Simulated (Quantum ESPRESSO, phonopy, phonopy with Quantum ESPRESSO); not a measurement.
# Grüneisen parameters and expansion of BeS (F-43m), part 8 of 8

Which modes of BeS drive its thermal expansion?

Experimental results on record:
- heat capacity C_P per formula unit 34.2 J/mol/K and bulk modulus 105 GPa near room temperature (given in “High-Throughput Prediction of Finite-Temperature Properties using the Quasi-Harmonic Approximation”, 2016, arXiv:1603.06924)

Quantum ESPRESSO 7.5; DFT LDA, scalar-relativistic, plane waves, PseudoDojo norm-conserving pseudopotentials.

So far. Step 24 (Lattice dynamics at this volume, V/V0 0.97): The time given is that of the 2 pw.x runs on displaced cells behind this step.

The database entry behind the starting cell differs from later determinations by our own check (0.1 to 0.3 % short, probably kX units), so it need not match the best structure at ambient conditions.

## (25) Self-consistent run, V/V0 1.05

A tight ground state at this cell gives the energy of this member; its pressure is the stress at this cutoff, which can carry an offset from the finite basis.

This step: DFT LDA, scalar-relativistic, plane waves, PseudoDojo norm-conserving pseudopotentials (Quantum ESPRESSO 7.5).

System of this step: BeS. It takes space group F-43m (No. 216, cubic). Conventional cell: a = 4.874 Å, b = 4.874 Å, c = 4.874 Å, α = 90.00°, β = 90.00°, γ = 90.00°. Nearest to Be lie 4 S at 2.11 Å. Nearest to S lie 4 Be at 2.11 Å. Farther neighbours and most contacts between anions are not listed.

scf.in

```
 &control
    calculation='scf',
    prefix='x',
    outdir='./tmp',
    pseudo_dir='./pseudo',
    tprnfor=.true.,
    tstress=.true.,
 /
 &system
    ibrav=0,
    nat=2,
    ntyp=2,
    ecutwfc=88.0,
    occupations='fixed',
    nbnd=7,
 /
 &electrons
    conv_thr=1.0d-12,
    mixing_beta=0.7,
    electron_maxstep=100,
 /
ATOMIC_SPECIES
 Be      9.0122  Be.upf
 S      32.0600  S.upf
CELL_PARAMETERS angstrom
     0.000000000    2.437191376    2.437191376
     2.437191376    0.000000000    2.437191376
     2.437191376    2.437191376    0.000000000
ATOMIC_POSITIONS crystal
 Be     0.000000000   0.000000000   0.000000000
 S      0.250000000   0.250000000   0.250000000
K_POINTS automatic
 8 8 8 0 0 0
```

Started as:

```sh
> OMP_NUM_THREADS=1 mpirun -n 8 pw.x -nk 8 -in scf.in > scf.out
```

The program printed:

```text
[banner, memory and clock lines left out]
Program PWSCF v.7.5

     Message from routine setup:
     using ibrav=0 with symmetry is DISCOURAGED, use correct ibrav instead

     G-vector sticks info

     bravais-lattice index     =            0
     lattice parameter (alat)  =       6.5133  a.u.
     unit-cell volume          =     195.3869 (a.u.)^3
     number of atoms/cell      =            2
     number of atomic types    =            2
     number of electrons       =        10.00
[...]
atom    2 type  2   force =     0.00000000    0.00000000   -0.00000000

     Total force =     0.000000     Total SCF correction =     0.000000

     Computing stress (Cartesian axis) and pressure

          total   stress  (Ry/bohr**3)                   (kbar)     P=      -45.53
  -0.00030948   0.00000000   0.00000000          -45.53        0.00        0.00
   0.00000000  -0.00030948   0.00000000            0.00      -45.53        0.00
   0.00000000   0.00000000  -0.00030948            0.00        0.00      -45.53

     XML data file, charge density, pseudopotentials, collected wavefunctions
[key lines of the parts left out:]
!    total energy              =     -49.94097157 Ry
convergence has been achieved in  11 iterations
```

The job ended after 2.8 s (8 MPI ranks of Arm Neoverse V1, shared host; 22 s of CPU time).

The run ends at a pressure of -4.55 GPa.

## (26) Born charges and dielectric tensor

In a polar crystal the Born charges and ε∞ give the long-range dipole term that a finite supercell misses. They are those of this k-mesh and were not tested on a denser one; where the gap is small they converge slowly, and the LO modes with them.

ph.in

```
phonons
 &inputph
    prefix='x',
    outdir='./tmp',
    fildyn='x.dyn',
    tr2_ph=1.0d-18,
    epsil=.true.,
 /
0.000000000 0.000000000 0.000000000
```

scf.in is that of step 25.

Started as:

```sh
> OMP_NUM_THREADS=1 mpirun -n 8 ph.x -nk 8 -in ph.in > ph.out
```

The program printed:

```text
[banner, memory and clock lines left out]
Program PHONON v.7.5

     ./tmp/x.save/

     IMPORTANT: XC functional enforced from input :
     Exchange-correlation= PW
                           (   1   4   0   0   0   0   0)
     Any further DFT definition will be discarded
     Please, verify this is what you really want

     G-vector sticks info

     Reading collected, re-writing distributed wavefunctions in ./tmp/

     Number and degeneracy of irreps per q-point
       N         xq(1)         xq(2)         xq(3)   N irreps
[...]
freq (    1) =       0.069735 [THz] =       2.326104 [cm-1]
     freq (    2) =       0.069735 [THz] =       2.326104 [cm-1]
     freq (    3) =       0.069735 [THz] =       2.326104 [cm-1]
     freq (    4) =      16.579859 [THz] =     553.044577 [cm-1]
     freq (    5) =      16.579859 [THz] =     553.044577 [cm-1]
     freq (    6) =      16.579859 [THz] =     553.044577 [cm-1]
 **************************************************************************

     Mode symmetry, T_d (-43m)  point group:

     freq (   1-   3) =          2.3  [cm-1]   --> T_2  G_15 P_4   I+R
     freq (   4-   6) =        553.0  [cm-1]   --> T_2  G_15 P_4   I+R
```

Wall time 30 s (8 MPI ranks); 3.9 min of CPU time.

The Born charges sum to zero within 0.0081 e; the rest is removed before use. Acoustic frequencies in this log differ from zero by the error of the sum rule, which ph.x does not impose.

## (27) Forces on a displaced cell

One atom (for the harmonic constants) or a pair of atoms (for the cubic ones) is moved by a few hundredths of an ångström; the forces on all atoms give a column of force constants. The threshold is tight because the forces are small.

System of this step: BeS. It takes space group Cm (No. 8, monoclinic). Conventional cell: a = 11.940 Å, b = 6.893 Å, c = 6.893 Å, α = 90.00°, β = 125.26°, γ = 90.00°. Be has 4 S at 2.09 to 2.13 Å nearest. Be has 4 S at 2.11 Å nearest. Nearest to Be lie 4 S at 2.11 Å. Nearest to Be lie 4 S at 2.11 Å. Farther neighbours and most contacts between anions are not listed.

disp-00001.in

```
 &control
    calculation='scf',
    prefix='x',
    outdir='./tmp',
    pseudo_dir='./pseudo',
    tprnfor=.true.,
    disk_io='none',
 /
 &system
    ibrav=0,
    nat=16,
    ntyp=2,
    ecutwfc=88.0,
    occupations='fixed',
    nbnd=42,
 /
 &electrons
    conv_thr=1.0d-11,
    mixing_beta=0.7,
    electron_maxstep=100,
 /
ATOMIC_SPECIES
 Be      9.0122  Be.upf
 S      32.0600  S.upf
CELL_PARAMETERS angstrom
     0.000000000    4.874382753    4.874382753
     4.874382753    0.000000000    4.874382753
     4.874382753    4.874382753    0.000000000
ATOMIC_POSITIONS crystal
 Be     0.002901318   0.000000000   0.000000000
 Be     0.500000000   0.000000000   0.000000000
 Be     0.000000000   0.500000000   0.000000000
 Be     0.500000000   0.500000000   0.000000000
 Be     0.000000000   0.000000000   0.500000000
 Be     0.500000000   0.000000000   0.500000000
 Be     0.000000000   0.500000000   0.500000000
 Be     0.500000000   0.500000000   0.500000000
 S      0.125000000   0.125000000   0.125000000
 S      0.625000000   0.125000000   0.125000000
 S      0.125000000   0.625000000   0.125000000
 S      0.625000000   0.625000000   0.125000000
 S      0.125000000   0.125000000   0.625000000
 S      0.625000000   0.125000000   0.625000000
 S      0.125000000   0.625000000   0.625000000
 S      0.625000000   0.625000000   0.625000000
K_POINTS automatic
 3 3 3 0 0 0
```

Started as:

```sh
> OMP_NUM_THREADS=1 mpirun -n 4 pw.x -nk 4 -in disp-00001.in > disp-00001.out
```

The program printed:

```text
[banner, memory and clock lines left out]
Program PWSCF v.7.5

     Message from routine setup:
     using ibrav=0 with symmetry is DISCOURAGED, use correct ibrav instead

     G-vector sticks info

     bravais-lattice index     =            0
     lattice parameter (alat)  =      13.0267  a.u.
     unit-cell volume          =    1563.0954 (a.u.)^3
     number of atoms/cell      =           16
     number of atomic types    =            2
     number of electrons       =        80.00
[...]
atom    1 type  1   force =    -0.00020748   -0.00494645   -0.00494645
     atom    2 type  1   force =     0.00000366    0.00077705    0.00077705
     atom    3 type  1   force =     0.00037489   -0.00054059    0.00040431
[...]
atom   15 type  2   force =    -0.00001744   -0.00000748   -0.00000748
     atom   16 type  2   force =     0.00001716   -0.00000730   -0.00000730

     Total force =     0.008284     Total SCF correction =     0.000001
     Message from routine punch:
     Nothing written, as per user request (disk_io='none')
[key lines of the parts left out:]
!    total energy              =    -399.52599288 Ry
convergence has been achieved in  14 iterations
```

It took 2.1 min on 4 MPI ranks; 8.3 min of CPU time.

## (28) Lattice dynamics at this volume, V/V0 1.05

This step: DFT LDA, scalar-relativistic, plane waves, PseudoDojo norm-conserving pseudopotentials (phonopy with Quantum ESPRESSO 4.10.0 / 7.5).

The job ended after 2.1 min (8 threads; 16 min of CPU time).

No mode is imaginary beyond numerical noise along the path. The highest zone-centre mode (no LO–TO term) moved by -6.8 % for a volume change of +5.0 %.

The time given is that of the 2 pw.x runs on displaced cells behind this step.

## (29) Mode Grüneisen parameters

This step: DFT LDA, scalar-relativistic, plane waves, PseudoDojo norm-conserving pseudopotentials (phonopy 4.10.0).

Numbers from this step:

* share of modes with a negative Grüneisen parameter: 0.207

Mean Grüneisen, by row:

```tsv
T (K)	heat-capacity-weighted mean	root mean square
50	-0.067	0.331
100	0.138	0.531
200	0.536	0.89
300	0.702	1.012
500	0.802	1.079
800	0.838	1.102
```

The mean mode Grueneisen parameter by wavenumber:

```tsv
wavenumber (cm⁻¹)	mean mode Grueneisen parameter
11	-
34	-0.232
80	-0.136
102	-0.13
148	-0.104
170	-0.152
193	-0.112
238	0.151
261	0.295
284	0.396
329	0.979
352	1.01
398	-
420	-
443	-
488	-
511	-
534	1.84
579	1.52
602	1.37
647	1.1
670	1.01
```

Volume series, by row:

```tsv
V/V0	V (Å³/atom)	pressure (GPa)	E - E0 (meV/atom)	gap (eV)	zero-point energy (meV/atom)	lowest on the path (cm⁻¹)	highest at Gamma without the LO-TO term (cm⁻¹)
0.97	13.37	3.287	4.166	2.76	80.33	0	620
0.985	13.58	1.58	1.02	2.796	78.97	0	606.8
1	13.79	-0.008	0	2.831	77.62	0	593.9
1.015	13.99	-1.487	0.96	2.864	76.31	0	581.4
1.03	14.2	-2.864	3.761	2.895	75.03	0	569.1
1.05	14.48	-4.553	10.14	2.935	73.36	0	553.3
```

The optical frequency at Gamma without the LO-TO term, mode 4 by V/V0:

```tsv
V/V0	optical frequency at Gamma without the LO-TO term, mode 4 (cm⁻¹)
0.9700	620
0.9850	607
1.0000	594
1.0150	581
1.0300	569
1.0500	553
```

Grüneisen at points, by row:

```tsv
point	branch	frequency (cm⁻¹)	mode Grüneisen parameter
Γ	4	593.9	1.43
Γ	6	680.7	0.97
X	1	229.2	-0.3
X	3	377.4	1.07
X	4	541.9	1.85
X	6	675.4	0.97
U	1	212.4	-0.3
U	2	288.1	0.1
U	3	352.9	1.11
U	4	553.9	1.76
U	5	564.4	1.57
U	6	639.3	1.17
K	1	212.4	-0.3
K	2	288.1	0.1
K	3	352.9	1.11
K	4	553.9	1.76
K	5	564.4	1.57
K	6	639.3	1.17
L	1	161.9	-0.34
L	3	374.7	0.95
L	4	576.4	1.6
L	6	631.1	1.11
W	1	262.3	0.07
W	2	265.5	-0.05
W	3	346.5	1.15
W	4	547.5	1.83
W	5	590.9	1.22
W	6	617.2	1.42
```

## (30) Free-energy fit

This step gave:

```
volume expansion coefficient at 300 K : 15.68 1e-6/K
isothermal bulk modulus at 300 K      : 98.24 GPa
C_P at 300 K                          : 17.89 J/mol-atom/K
Grüneisen parameter at 300 K          : 0.726
```

Energy (each curve on its own zero) against volume; values in meV/atom:

```tsv
volume (Å³/atom)	static	F at 0 K	F at 300 K	F at 900 K
13.374	4.17	7.56	8.09	12.3
13.581	1.02	3.05	3.39	6.03
13.787	0	0.69	0.83	1.82
13.994	0.96	0.34	0.26	-0.44
14.201	3.76	1.86	1.55	-0.87
14.477	10.1	6.57	5.92	1.17
```

Phonopy-qha, vinet fit of F(V) at each temperature; no electronic free energy. Qha vinet, by row:

```tsv
T (K)	fitted volume (Å³/atom)	alpha_V (1e-6/K)	B_T (GPa)	C_P (J/mol-atom/K)	Grueneisen
100	13.93	1.24	99.64	5.586	0.1844
150	13.93	4.65	99.45	9.633	0.4016
200	13.93	8.86	99.13	13.11	0.5625
250	13.94	12.66	98.71	15.84	0.6632
300	13.95	15.68	98.24	17.89	0.7258
350	13.96	18.02	97.73	19.41	0.7664
400	13.98	19.82	97.2	20.55	0.7942
450	13.99	21.23	96.65	21.41	0.814
500	14.01	22.37	96.09	22.08	0.8289
550	14.02	23.29	95.53	22.61	0.8404
600	14.04	24.07	94.96	23.03	0.8497
650	14.06	24.73	94.39	23.37	0.8573
700	14.07	25.31	93.81	23.66	0.8638
750	14.09	25.83	93.23	23.91	0.8694
800	14.11	26.3	92.65	24.11	0.8744
850	14.13	26.72	92.06	24.3	0.8789
```

Volume expansion coefficient, phonopy-qha, Vinet against temperature:

```tsv
temperature (K)	volume expansion coefficient, phonopy-qha, Vinet (1e-6/K)
75	0.33
125	2.73
150	4.65
200	8.86
225	10.8
275	14.3
300	15.7
350	18.0
375	19.0
425	20.6
450	21.2
500	22.4
525	22.9
575	23.7
600	24.1
650	24.7
675	25.0
725	25.6
750	25.8
800	26.3
825	26.5
875	26.9
```

The fit gives a volume expansion of 15.7 × 10⁻⁶/K at 300 K.

## (31) Outcome

```json
{
  "volume expansion coefficient at 300 K": "15.68 1e-6/K",
  "isothermal bulk modulus at 300 K": "98.24 GPa",
  "C_P at 300 K": "17.89 J/mol-atom/K",
  "Grüneisen parameter at 300 K": "0.726",
  "mean mode Grüneisen parameter at 300 K": "0.702"
}
```

What this shows: Near room temperature BeS expands by 15.7 × 10⁻⁶/K in volume by LDA, with C_P = 17.9 J/(mol K) per mole of atoms and B_T = 98.2 GPa. The q-mesh is coarse, and the expansion can converge slowly with it. C_P at room temperature is 72 % of the classical 3R an atom, so the stiffest modes are still partly frozen out. A measured bulk modulus near room temperature is 105 GPa (arXiv:1603.06924); the calculated 98.2 GPa differs by -6 %. The table does not say whether its value is isothermal or adiabatic. A measured heat capacity per formula unit near room temperature is 34.2 J/mol/K (arXiv:1603.06924); the calculated 35.8 J/mol/K differs by +5 %. The heat-capacity-weighted Grüneisen parameter goes from -0.067 at 50 K to 0.838 at 800 K; 21 % of the modes stiffen on expansion. Weighting γ by the density of states and each mode's heat capacity at 300 K, the lowest third of the frequency range (cuts at 230 and 460 cm⁻¹) pulls the cell inward, while the rest pushes it outward. Among the labelled points γ is largest for branch 4 at X (542 cm⁻¹, 1.9) and most negative for branch 1 at L (162 cm⁻¹, -0.34). The supercell is small: only its own wavevectors are exact, and branches between them are interpolated and can be misplaced.

[Logs are printed without paths, hosts, clocks, repeated set-up lines and the standing remarks that a program may print on its own settings, such as how far it seeks lower states.]

[Hosts, paths, dates, database ids (printed as entryN), source tags and the programs' standing remarks are cut or masked in the printed files.]

[A step with changed settings may run another functional than the one named; its input shows which.]

[Of the runs on displaced cells, only some may be shown.]
